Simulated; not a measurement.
# PtSe2 (Sudovikovite, P-3m1): zone-centre modes under pressure

Wanted: Grüneisen parameters and pressure coefficients of the modes of PtSe2 (Sudovikovite, P-3m1).

Calculated with an electronic-structure code; DFT PBEsol+D3(BJ), scalar-relativistic, plane waves, PAW; PAW set soft_1.

The database entry behind the starting cell has ideal inner coordinates that were not refined, so it need not match the best structure at ambient conditions.

## Step 1: The structure

The structure is trigonal, space group P-3m1 (No. 164). Conventional cell: a = 3.724 Å, b = 3.724 Å, c = 5.062 Å, α = 90.00°, β = 90.00°, γ = 120.00°. Nearest to Se lie 3 Pt at 2.49 Å. Pt has 6 Se at 2.49 Å nearest. Farther neighbours and most contacts between anions are not listed.

Structure file:

```cif
data_structure
_symmetry_space_group_name_H-M 'P 1'
_symmetry_Int_Tables_number 1
_cell_length_a 3.7240
_cell_length_b 3.7240
_cell_length_c 5.0620
_cell_angle_alpha 90.000
_cell_angle_beta 90.000
_cell_angle_gamma 120.000
_cell_volume 60.80
loop_
_atom_site_label
_atom_site_type_symbol
_atom_site_fract_x
_atom_site_fract_y
_atom_site_fract_z
_atom_site_occupancy
Se1 Se 0.33333 0.66667 0.25000 1
Se2 Se 0.66667 0.33333 0.75000 1
Pt3 Pt 0.00000 0.00000 0.00000 1
```

## Step 2: Bringing the structure to rest

Harmonic phonons are second derivatives at a point where the forces vanish, and they are wanted at zero stress, so atoms and cell are relaxed first.

input.yaml

```yaml
crystal:
  lattice:
    - [3.724, 0.0, 0.0]
    - [-1.862, 3.2250786037, 0.0]
    - [0.0, 0.0, 5.062]
  atoms:
    - { symbol: Se, position: [0.33333333, 0.66666667, 0.25] }
    - { symbol: Se, position: [0.66666667, 0.33333333, 0.75] }
    - { symbol: Pt, position: [0.0, 0.0, 0.0] }
kpoints:
  mp_grid: { grid: [15, 15, 8] }
hamiltonian:
  xc: pbesol
  dispersion: d3bj
  pseudopotentials: { kind: paw, paw: { folder: soft_1 }, xc_functional: pbe }
scf:
  occupations: { method: gaussian, width: 0.1 }
output:
  forces: true
  stress: true
  eigenvalues: true
relax:
  adjacent_minimum: "off"
  f_tol: 0.005
  max_steps: 80
  cell: { stress_tol: 0.05 }
```

Run with:

```console
> dft run input.yaml --threads 4 --pin off --max-ram 10240MiB --backend cpu --events-out ev --progress --plain --runs-dir out
```

Numbers of over 12 decimals in the logs are rounded to 6 here.

The log of the run:

```text
Engine: dft, aarch64-unknown-linux-gnu
Pseudopotentials: kind: paw
Pseudopotential: Se, paw, valence charge 16, recommended cutoff 420 eV (normal), soft_1/Se.paw
Pseudopotential: Pt, paw, valence charge 18, recommended cutoff 420 eV (normal), soft_1/Pt.paw
Functional definition: PBEsol
  exchange = pbesol_x
  correlation = pbesol_c
Crystal: 3 atoms, lattice volume = 60.796 Å³
Basis set: ecut = 420 eV, 1205 PW (Γ), exchange–correlation on 50×50×72 points (8 copies of the dense FFT grid, shifted against one another)
Bands: 30, of which v1, the nominal top of the filled ones, is band 25 counted from 1 (24 counted from 0)
Symmetry: 12 space group operations
Space group: P-3m1 (ITA 164), of the structure as read, at distance tolerance 3.9e-5 Å
k-points: 192 of 1800
Non-local potential: Se, projectors of the file, l = 0: 2, l = 1: 2, l = 2: 3, l = 3: 1
Non-local potential: Pt, projectors of the file, l = 0: 3, l = 1: 2, l = 2: 2, l = 3: 1
PAW form: soft (Blöchl's): semilocal exchange-correlation on the pseudo side does not see the compensation charge
PAW frozen core: Se, regenerated for the run's functional, and the local potential with it (the file was generated under x = pbe(κ = 0.804, μ = 0.219515), c = pbe(β = 0.066725))
PAW frozen core: Pt, regenerated for the run's functional, and the local potential with it (the file was generated under x = pbe(κ = 0.804, μ = 0.219515), c = pbe(β = 0.066725))
PAW one-centre angular grid: Se, 590 points (default); XC on 64 Gauss nodes
PAW one-centre angular grid: Pt, 590 points (default); XC on 64 Gauss nodes
Initial density: superposition of atomic densities (chi_scale 0.1, normalization cell, long waves kept (reshape's long-wave potential 0.01 eV rms))
Initial wavefunctions: pseudopotential atomic-orbital guess
Functional: x = pbesol(κ = 0.804, μ = 0.123457), c = pbesol(β = 0.046)
SCF iter   1: F=—  HF=-23236.548114 eV  |F-HF|=—  |Δ(HF+E_count)|=         —  Δρ=5.18e-2  dr2=8.54e-1  ethr=3.10e-3  ⟨swp⟩=5.4  Hψ=21552  notcnv=0
preconditioner: auto → Kerker (q_TF=auto, 2.641 Å⁻¹)  [metal: Δε(μ)=0.078 eV  Ē_g=10.134 eV  σ=0.100 eV  W_gap=0.40  n_scr=22 (ndim 8)  ℏωp=22.3 eV  f_vac=0.017  D(μ)=0.36/eV (n_scr^D=0)]
SCF iter   2: F=—  HF=-23236.374562 eV  |F-HF|=—  |Δ(HF+E_count)|=   1.74e-1  Δρ=2.52e-2  dr2=2.32e-1  ethr=1.71e-3  ⟨swp⟩=2.0  Hψ=8096  notcnv=0  defer=148
preconditioner: auto → LDOS  [metal: Δε(μ)=0.028 eV  Ē_g=10.176 eV  σ=0.100 eV  W_gap=0.16  n_scr=22 (ndim 8)  ℏωp=22.3 eV  f_vac=0.018  D(μ)=0.66/eV (n_scr^D=2)  β→1.0]
SCF iter   3: F=—  HF=-23236.335109 eV  |F-HF|=—  |Δ(HF+E_count)|=   3.95e-2  Δρ=7.06e-3  dr2=9.17e-2  ethr=4.63e-4  ⟨swp⟩=2.6  Hψ=8658  notcnv=0  defer=148
SCF iter   4: F=—  HF=-23236.315166 eV  |F-HF|=—  |Δ(HF+E_count)|=   1.99e-2  Δρ=2.00e-3  dr2=5.35e-3  ethr=1.83e-4  ⟨swp⟩=2.3  Hψ=9561  notcnv=0  defer=148
SCF iter   5: F=—  HF=-23236.313513 eV  |F-HF|=—  |Δ(HF+E_count)|=   1.65e-3  Δρ=3.40e-4  dr2=4.62e-5  ethr=1.07e-5  ⟨swp⟩=2.0  Hψ=7637  notcnv=0  defer=147
SCF iter   6: F=—  HF=-23236.313551 eV  |F-HF|=—  |Δ(HF+E_count)|=   3.73e-5  Δρ=6.17e-5  dr2=2.87e-6  ethr=9.25e-8  ⟨swp⟩=2.4  Hψ=10114  notcnv=0  defer=147
SCF iter   7: F=—  HF=-23236.313550 eV  |F-HF|=—  |Δ(HF+E_count)|=   2.66e-7  Δρ=1.01e-5  dr2=5.15e-8  ethr=2.00e-10  ⟨swp⟩=7.4  Hψ=31005  notcnv=0
SCF iter   8: F=-23236.313550 eV  HF=-23236.313550 eV  |F-HF|=4.26e-10  |Δ(HF+E_count)|=   4.15e-9  Δρ=2.64e-6  dr2=2.37e-9  ethr=1.03e-10  ⟨swp⟩=4.4  Hψ=21374  notcnv=0
SCF 1 converged in 8 iterations: F = -23236.313550 eV  dr2 = 2.37e-9
  greatest PAW one-centre occupation: 1.000 electrons in one spin orbital (limit 2), on the Pt atom at site 2 (counted from 0), in its partial waves of l = 0
relax step   1: F+E_penalty+E_count = -23236.31355040 eV  Δ(F+E_penalty+E_count) = +0.000e0 eV  max|allowed force component| = 3.133e-1 eV/Å  Δτ_max = 0.0000 Å  P = -1.363 GPa  Ω = 60.796 Å³  (8 SCF iters, dr2 threshold 1.00e-7 eV, accepted)
Crystal: 3 atoms, lattice volume = 56.180 Å³
Basis set: ecut = 420 eV, 1073 PW (Γ), exchange–correlation on 50×50×72 points (8 copies of the dense FFT grid, shifted against one another)
Initial density: handed on by an earlier stage of this run
Initial wavefunctions: those handed on with the density
iter 1 solved again at ethr=8.33e-5 eV; its pass at ethr=3.10e-3 eV (dr2=4.16e-2 eV) is discarded
SCF iter   1: F=—  HF=-23236.384868 eV  |F-HF|=—  |Δ(HF+E_count)|=         —  Δρ=1.04e-2  dr2=4.03e-2  ethr=8.33e-5  ⟨swp⟩=2.1  Hψ=32714  notcnv=0
preconditioner: auto → Kerker (q_TF=auto, 2.676 Å⁻¹)  [metal: Δε(μ)=0.013 eV  Ē_g=10.305 eV  σ=0.100 eV  W_gap=0.07  n_scr=22 (ndim 8)  ℏωp=23.2 eV  f_vac=0.008  D(μ)=0.88/eV (n_scr^D=2)]
SCF iter   2: F=—  HF=-23236.376629 eV  |F-HF|=—  |Δ(HF+E_count)|=   8.24e-3  Δρ=5.55e-3  dr2=1.19e-2  ethr=8.06e-5  ⟨swp⟩=2.1  Hψ=6817  notcnv=0
SCF iter   3: F=—  HF=-23236.374057 eV  |F-HF|=—  |Δ(HF+E_count)|=   2.57e-3  Δρ=1.24e-3  dr2=8.30e-4  ethr=2.37e-5  ⟨swp⟩=2.0  Hψ=10803  notcnv=0
SCF iter   4: F=—  HF=-23236.374089 eV  |F-HF|=—  |Δ(HF+E_count)|=   3.28e-5  Δρ=6.80e-4  dr2=1.68e-4  ethr=1.66e-6  ⟨swp⟩=2.6  Hψ=9988  notcnv=0
SCF iter   5: F=—  HF=-23236.374092 eV  |F-HF|=—  |Δ(HF+E_count)|=   2.18e-6  Δρ=1.53e-4  dr2=3.03e-5  ethr=3.37e-7  ⟨swp⟩=2.0  Hψ=7683  notcnv=0
SCF iter   6: F=—  HF=-23236.374088 eV  |F-HF|=—  |Δ(HF+E_count)|=   3.61e-6  Δρ=8.68e-5  dr2=8.67e-6  ethr=6.07e-8  ⟨swp⟩=2.0  Hψ=9790  notcnv=0
SCF iter   7: F=—  HF=-23236.374087 eV  |F-HF|=—  |Δ(HF+E_count)|=   1.03e-6  Δρ=3.69e-5  dr2=8.37e-7  ethr=1.73e-8  ⟨swp⟩=2.0  Hψ=9802  notcnv=0
SCF iter   8: F=-23236.374087 eV  HF=-23236.374087 eV  |F-HF|=1.06e-8  |Δ(HF+E_count)|=   9.37e-8  Δρ=1.22e-5  dr2=9.08e-8  ethr=6.00e-10  ⟨swp⟩=5.1  Hψ=25206  notcnv=0
SCF 2 converged in 8 iterations: F = -23236.374087 eV  dr2 = 9.08e-8
relax step   2: F+E_penalty+E_count = -23236.37408679 eV  Δ(F+E_penalty+E_count) = -6.054e-2 eV  max|allowed force component| = 2.503e-1 eV/Å  Δτ_max = 0.1282 Å  P = +0.520 GPa  Ω = 56.180 Å³  energy of the carried Pulay correction = +1.248e-3 eV  (8 SCF iters, dr2 threshold 3.00e-7 eV, accepted)
Crystal: 3 atoms, lattice volume = 56.320 Å³
Basis set: ecut = 420 eV, 1107 PW (Γ), exchange–correlation on 50×50×72 points (8 copies of the dense FFT grid, shifted against one another)
iter 1 solved again at ethr=3.73e-6 eV; its pass at ethr=3.10e-3 eV (dr2=1.87e-3 eV) is discarded
SCF iter   1: F=—  HF=-23236.403827 eV  |F-HF|=—  |Δ(HF+E_count)|=         —  Δρ=2.37e-3  dr2=1.99e-3  ethr=3.73e-6  ⟨swp⟩=2.4  Hψ=35991  notcnv=0
preconditioner: auto → LDOS  [metal: Δε(μ)=0.021 eV  Ē_g=10.282 eV  σ=0.100 eV  W_gap=0.12  n_scr=22 (ndim 8)  ℏωp=23.2 eV  f_vac=0.010  D(μ)=0.67/eV (n_scr^D=2)  β→1.0]
SCF iter   2: F=—  HF=-23236.403963 eV  |F-HF|=—  |Δ(HF+E_count)|=   1.36e-4  Δρ=1.07e-3  dr2=1.55e-3  ethr=3.73e-6  ⟨swp⟩=2.7  Hψ=11558  notcnv=0
preconditioner: auto → Kerker (q_TF=auto, 2.675 Å⁻¹)  [metal: Δε(μ)=0.030 eV  Ē_g=10.287 eV  σ=0.100 eV  W_gap=0.17  n_scr=22 (ndim 8)  ℏωp=23.2 eV  f_vac=0.010  D(μ)=0.68/eV (n_scr^D=2)  β→0.5]
SCF iter   3: F=—  HF=-23236.403432 eV  |F-HF|=—  |Δ(HF+E_count)|=   5.31e-4  Δρ=5.09e-4  dr2=6.35e-5  ethr=3.09e-6  ⟨swp⟩=2.0  Hψ=7497  notcnv=0
SCF iter   4: F=—  HF=-23236.403439 eV  |F-HF|=—  |Δ(HF+E_count)|=   7.25e-6  Δρ=7.05e-5  dr2=2.11e-6  ethr=1.27e-7  ⟨swp⟩=2.3  Hψ=9333  notcnv=0
SCF iter   5: F=—  HF=-23236.403440 eV  |F-HF|=—  |Δ(HF+E_count)|=   9.03e-7  Δρ=3.19e-5  dr2=5.66e-7  ethr=6.00e-10  ⟨swp⟩=7.0  Hψ=31550  notcnv=0
SCF iter   6: F=-23236.403440 eV  HF=-23236.403440 eV  |F-HF|=1.03e-8  |Δ(HF+E_count)|=   7.46e-8  Δρ=1.20e-5  dr2=7.14e-8  ethr=6.00e-10  ⟨swp⟩=5.9  Hψ=25564  notcnv=0
SCF 3 converged in 6 iterations: F = -23236.403440 eV  dr2 = 7.14e-8
relax step   3: F+E_penalty+E_count = -23236.40344007 eV  Δ(F+E_penalty+E_count) = -2.935e-2 eV  max|allowed force component| = 1.422e-1 eV/Å  Δτ_max = 0.0094 Å  P = -0.379 GPa  Ω = 56.320 Å³  energy of the carried Pulay correction = +1.209e-3 eV  (6 SCF iters, dr2 threshold 3.00e-7 eV, accepted)
[...]
relax step   4: F+E_penalty+E_count = -23236.40437822 eV  Δ(F+E_penalty+E_count) = -9.381e-4 eV  max|allowed force component| = 1.206e-1 eV/Å  Δτ_max = 0.0107 Å  P = +1.700 GPa  Ω = 55.653 Å³  energy of the carried Pulay correction = +1.397e-3 eV  (7 SCF iters, dr2 threshold 3.00e-7 eV, accepted)
[...]
relax step   5: F+E_penalty+E_count = -23236.40870314 eV  Δ(F+E_penalty+E_count) = -4.325e-3 eV  max|allowed force component| = 1.121e-2 eV/Å  Δτ_max = 0.0055 Å  P = +0.032 GPa  Ω = 55.995 Å³  energy of the carried Pulay correction = +1.300e-3 eV  (6 SCF iters, dr2 threshold 3.00e-7 eV, accepted)
[...]
relax step   6: F+E_penalty+E_count = -23236.40872204 eV  Δ(F+E_penalty+E_count) = -1.890e-5 eV  max|allowed force component| = 1.655e-3 eV/Å  Δτ_max = 0.0016 Å  P = +0.010 GPa  Ω = 56.048 Å³  energy of the carried Pulay correction = +1.285e-3 eV  (5 SCF iters, dr2 threshold 1.13e-8 eV, accepted)
Basis set: ecut = 420 eV, 1095 PW (Γ), exchange–correlation on 50×50×64 points (8 copies of the dense FFT grid, shifted against one another)
Initial wavefunctions: pseudopotential atomic-orbital guess (no wavefunctions were taken with the density)
iter 1 solved again at ethr=8.65e-8 eV; its pass at ethr=3.10e-3 eV (dr2=4.33e-5 eV) is discarded
SCF iter   1: F=—  HF=-23236.407532 eV  |F-HF|=—  |Δ(HF+E_count)|=         —  Δρ=3.19e-4  dr2=3.11e-6  ethr=8.65e-8  ⟨swp⟩=3.0  Hψ=38624  notcnv=0
preconditioner: auto → Kerker (q_TF=auto, 2.677 Å⁻¹)  [metal: Δε(μ)=0.039 eV  Ē_g=10.319 eV  σ=0.100 eV  W_gap=0.22  n_scr=20 (ndim 8)  ℏωp=23.3 eV  f_vac=0.009  D(μ)=0.64/eV (n_scr^D=2)]
SCF iter   2: F=—  HF=-23236.407620 eV  |F-HF|=—  |Δ(HF+E_count)|=   8.78e-5  Δρ=1.64e-4  dr2=8.85e-7  ethr=6.21e-9  ⟨swp⟩=2.0  Hψ=10553  notcnv=0
SCF iter   3: F=—  HF=-23236.407650 eV  |F-HF|=—  |Δ(HF+E_count)|=   3.04e-5  Δρ=1.72e-5  dr2=2.07e-8  ethr=1.77e-9  ⟨swp⟩=2.7  Hψ=10373  notcnv=0
SCF iter   4: F=—  HF=-23236.407650 eV  |F-HF|=—  |Δ(HF+E_count)|=   2.41e-7  Δρ=2.94e-6  dr2=3.37e-9  ethr=4.14e-11  ⟨swp⟩=2.0  Hψ=9780  notcnv=0
SCF iter   5: F=—  HF=-23236.407650 eV  |F-HF|=—  |Δ(HF+E_count)|=   2.40e-9  Δρ=1.12e-6  dr2=5.86e-10  ethr=6.75e-12  ⟨swp⟩=2.0  Hψ=7885  notcnv=0
SCF iter   6: F=—  HF=-23236.407650 eV  |F-HF|=—  |Δ(HF+E_count)|=  2.33e-10  Δρ=2.70e-7  dr2=5.73e-11  ethr=1.17e-12  ⟨swp⟩=3.0  Hψ=10381  notcnv=0
SCF iter   7: F=-23236.407650 eV  HF=-23236.407650 eV  |F-HF|=7.28e-12  |Δ(HF+E_count)|=  7.28e-12  Δρ=1.02e-7  dr2=1.36e-11  ethr=1.00e-12  ⟨swp⟩=5.0  Hψ=25514  notcnv=0
SCF 7 converged in 7 iterations: F = -23236.407650 eV  dr2 = 1.36e-11
relax step   7: F+E_penalty+E_count = -23236.40765020 eV  Δ(F+E_penalty+E_count) = +1.072e-3 eV  max|allowed force component| = 1.493e-3 eV/Å  Δτ_max = 0.0000 Å  P = +0.011 GPa  Ω = 56.048 Å³  stress off target by 1.19e-2 GPa  SCF on the basis re-selected at this cell (its energy is not comparable with the rows above)  (7 SCF iters)
basis re-selected at this cell: Δ(F+E_penalty+E_count) = +1.072e-3 eV, ΔP = +0.001 GPa vs the last step (what re-selecting the basis moved, of the pressure what is left beyond the Pulay correction that the steps carried, after the strain that the cell walked since its last selection, with what the two solves' SCF thresholds leave and, on support functions, any second-order correction that the steps lacked; it is no measure of the basis error at this ecutwfc). The dense FFT grid was sized anew with the basis: this SCF ran on 25×25×32 points, the steps before it on 25×25×36, so part of this shift can come from that change (see relax.cell in the input reference). [rest of the remark cut]
SCF converged after 7 iterations
Free energy (F): -23236.407650 eV
Harris-Foulkes:  -23236.407650 eV  (|F-HF|=7.28e-12)
Internal energy: -23236.404471 eV  (E = F + TS)
E sigma→0 (E₀):  -23236.406061 eV
Entropy (-TS):   -0.003179 eV (-1.060 meV/atom)
Fermi energy:    14.292365 eV
--- Per-component energies (eV) ---
  E_band       = -911.197526
  E_kinetic    = 820.162774
  E_local      = -6616.661003  (includes V_loc(G=0)·N_el)
  E_nonlocal   = -497.183177
  E_hartree    = 3268.234401
  E_xc         = -401.552408
  E_vxc        = -453.489309  (∫ρ·V_xc dr)
  E_paw        = -13519.427621  (= ΣΔE_a)
  E_vpaw       = -700.496060  (= ΣTr[D̂ρ^β])
  E_aug_tail   = 0.000349  (compensation charges beyond the density's cutoff)
  E_ewald      = -6290.888172
  E_disp       = -1.393548  (pairwise vdW)
  E_core_change = 2.303935  (= ΣΔE_core)
  E_smearing   = -0.003179  (= −TS)
  E_closure    = 0.000000  (closes the sum)
  Σ components = -23236.407650   (vs F -23236.407650, Δ=0.00e0)
--- Forces (eV/Å), atoms counted from 1 ---
  atom   1  Se    -0.00000000     0.00000000    -0.00149274
  atom   2  Se     0.00000000    -0.00000000     0.00149274
  atom   3  Pt    -0.00000000     0.00000000     0.00000000
  max |Σ_I F_I| component: 3.47e-18 eV/Å
--- Stress (GPa, compression-positive) ---
        0.011895      -0.000000      -0.000000
       -0.000000       0.011895       0.000000
       -0.000000       0.000000       0.008311
  P = ⅓ Tr σ = 0.0107 GPa (0.107 kbar)
--- Band table (eV; the first three rows and the last of 192) ---
  k-point 0: bands = [... 21 lower, 11.7974, 13.2809, 13.2809, 15.2305, 15.2305, 15.2905, 17.3192, 18.6276, ... 1 higher]
  k-point 1: bands = [... 21 lower, 11.7885, 13.1055, 13.1055, 14.7921, 15.4800, 15.4800, 17.4910, 19.1288, ... 1 higher]
  k-point 2: bands = [... 21 lower, 11.7405, 12.7629, 12.7629, 13.7940, 16.0324, 16.0324, 18.0616, 20.0458, ... 1 higher]
  k-point 191: bands = [... 21 lower, 9.9324, 10.7636, 11.7310, 11.7310, 17.0003, 17.0003, 21.2283, 21.7410, ... 1 higher]
--- Relaxed structure (6 steps of the walk, 6 accepted, 1 SCFs on fresh bases) ---
  F+E_penalty+E_count = -23236.40765020 eV   max|allowed force component| = 1.493e-3 eV/Å   (the final SCF, on the basis selected at the relaxed cell)
  cell:  # Å, volume = 56.0480 Å³
    - [3.738865, 0.0, 0]
    - [-1.869432, 3.237952, 0]
    - [0, 0, 4.629671]
  atoms:
    - { symbol: Se, position: [0.333333, 0.666667, 0.272151] }
    - { symbol: Se, position: [0.666667, 0.333333, 0.727849] }
    - { symbol: Pt, position: [0, 0, 0] }
```

Run time: 38 s. Hardware: 4 threads of Arm Neoverse V1, shared host; peak memory 0.58 GiB.

The steps of the relaxation:

| step | energy less that of the first step (eV) | largest force component (eV/Å) | pressure (GPa) | volume (Å³) |
| --- | --- | --- | --- | --- |
| 1 | 0.0000 | 0.3133 | -1.36 | 60.80 |
| 2 | -0.0605 | 0.2503 | 0.52 | 56.18 |
| 3 | -0.0899 | 0.1422 | -0.38 | 56.32 |
| 4 | -0.0908 | 0.1206 | 1.70 | 55.65 |
| 5 | -0.0952 | 0.0112 | 0.03 | 56.00 |
| 6 | -0.0952 | 0.0017 | 0.01 | 56.05 |
| 7* | -0.0941 | 0.0015 | 0.01 | 56.05 |

Relaxation steps marked * repeat the geometry before them on a plane-wave basis chosen anew for their cell, so energy and pressure can jump there.

The run keeps the 12 symmetry operations that it works with, so distortions that break them were not tested.

| conventional cell, symmetrised | before | after | change |
| --- | --- | --- | --- |
| a (Å) | 3.724 | 3.739 | +0.4 % |
| b (Å) | 3.724 | 3.739 | +0.4 % |
| c (Å) | 5.062 | 4.630 | -8.5 % |
| volume (Å³/atom) | 20.27 | 18.68 | -7.8 % |

The atoms that moved most (Å, as changes of fractional coordinates times the final cell):

| atom | dx | dy | dz | length |
| --- | --- | --- | --- | --- |
| Se2 | 0.000 | 0.000 | -0.103 | 0.103 |
| Se1 | 0.000 | 0.000 | 0.103 | 0.103 |

The relaxed structure:

```
Se Pt
1.0
     3.73886    0.00000    0.00000
    -1.86943    3.23795    0.00000
     0.00000    0.00000    4.62967
Se Pt
2 1
Direct
  0.33333 0.66667 0.27215
  0.66667 0.33333 0.72785
  0.00000 0.00000 0.00000
```

Numbers from this step:

```yaml
pressure: 0.01070 GPa
volume_per_atom: 18.68 Å³
gap_on_the_k_mesh: 0 eV
```

In this step the volume went from 20.27 to 18.68 Å³/atom.

## Step 3: Tight relaxation

Phonons need small forces and stress, so the relaxation is finished with tight tolerances on 15×15×8 k points.

input.yaml, the sections that differ from step 2:

```yaml
crystal:
  lattice:
    - [3.7388646985, 0.0, 0.0]
    - [-1.8694323492, 3.2379518102, 0.0]
    - [0.0, 0.0, 4.6296709952]
  atoms:
    - { symbol: Se, position: [0.3333333333, 0.6666666667, 0.2721511859] }
    - { symbol: Se, position: [0.6666666667, 0.3333333333, 0.7278488141] }
    - { symbol: Pt, position: [0.0, 0.0, 0.0] }
scf:
  occupations: { method: methfessel_paxton, width: 0.2 }
relax:
  adjacent_minimum: "off"
  f_tol: 0.001
  max_steps: 60
  cell: { stress_tol: 0.01 }
# kpoints, hamiltonian, output: as in step 2
```

The log of the run:

```text
[...]
Crystal: 3 atoms, lattice volume = 56.048 Å³
Basis set: ecut = 420 eV, 1095 PW (Γ), exchange–correlation on 50×50×64 points (8 copies of the dense FFT grid, shifted against one another)
Bands: 30, of which v1, the nominal top of the filled ones, is band 25 counted from 1 (24 counted from 0)
Symmetry: 12 space group operations
[...]
k-points: 192 of 1800
[...]
--- Relaxed structure (3 steps of the walk, 2 accepted, 1 SCFs on fresh bases) ---
[...]
cell:  # Å, volume = 56.0599 Å³
    - [3.739089, -2.8869197065993724e-11, 0]
    - [-1.869545, 3.238146, 0]
    - [0, 0, 4.630100]
  atoms:
    - { symbol: Se, position: [0.333333, 0.666667, 0.272063] }
    - { symbol: Se, position: [0.666667, 0.333333, 0.727937] }
    - { symbol: Pt, position: [0, 0, 0] }
[key lines of the parts left out:]
SCF converged after 5 iterations
Free energy (F): -23236.405653 eV
Fermi energy:    14.289072 eV
P = ⅓ Tr σ = 0.0006 GPa (0.006 kbar)
```

Wall time 19 s (4 threads); peak memory 0.56 GiB.

Little changed from the start: no atom moved by 0.005 Å and no cell edge by 0.1 %.

This step gave:

| Property | Result |
| --- | --- |
| pressure | 5.81e-4 GPa |
| volume per atom | 18.69 Å³ |

The largest force component left is 0.054 meV/Å and the pressure is 0.001 GPa, within the tolerances set. The cell now holds 18.69 Å³/atom.

[end of part 1 of 3]

[Logs are printed without paths, hosts, clocks, repeated set-up lines and the standing remarks that a program may print on its own settings, such as how far it seeks lower states.]

[Hosts, paths, dates, database ids (printed as entryN), source tags and the programs' standing remarks are cut or masked in the printed files.]
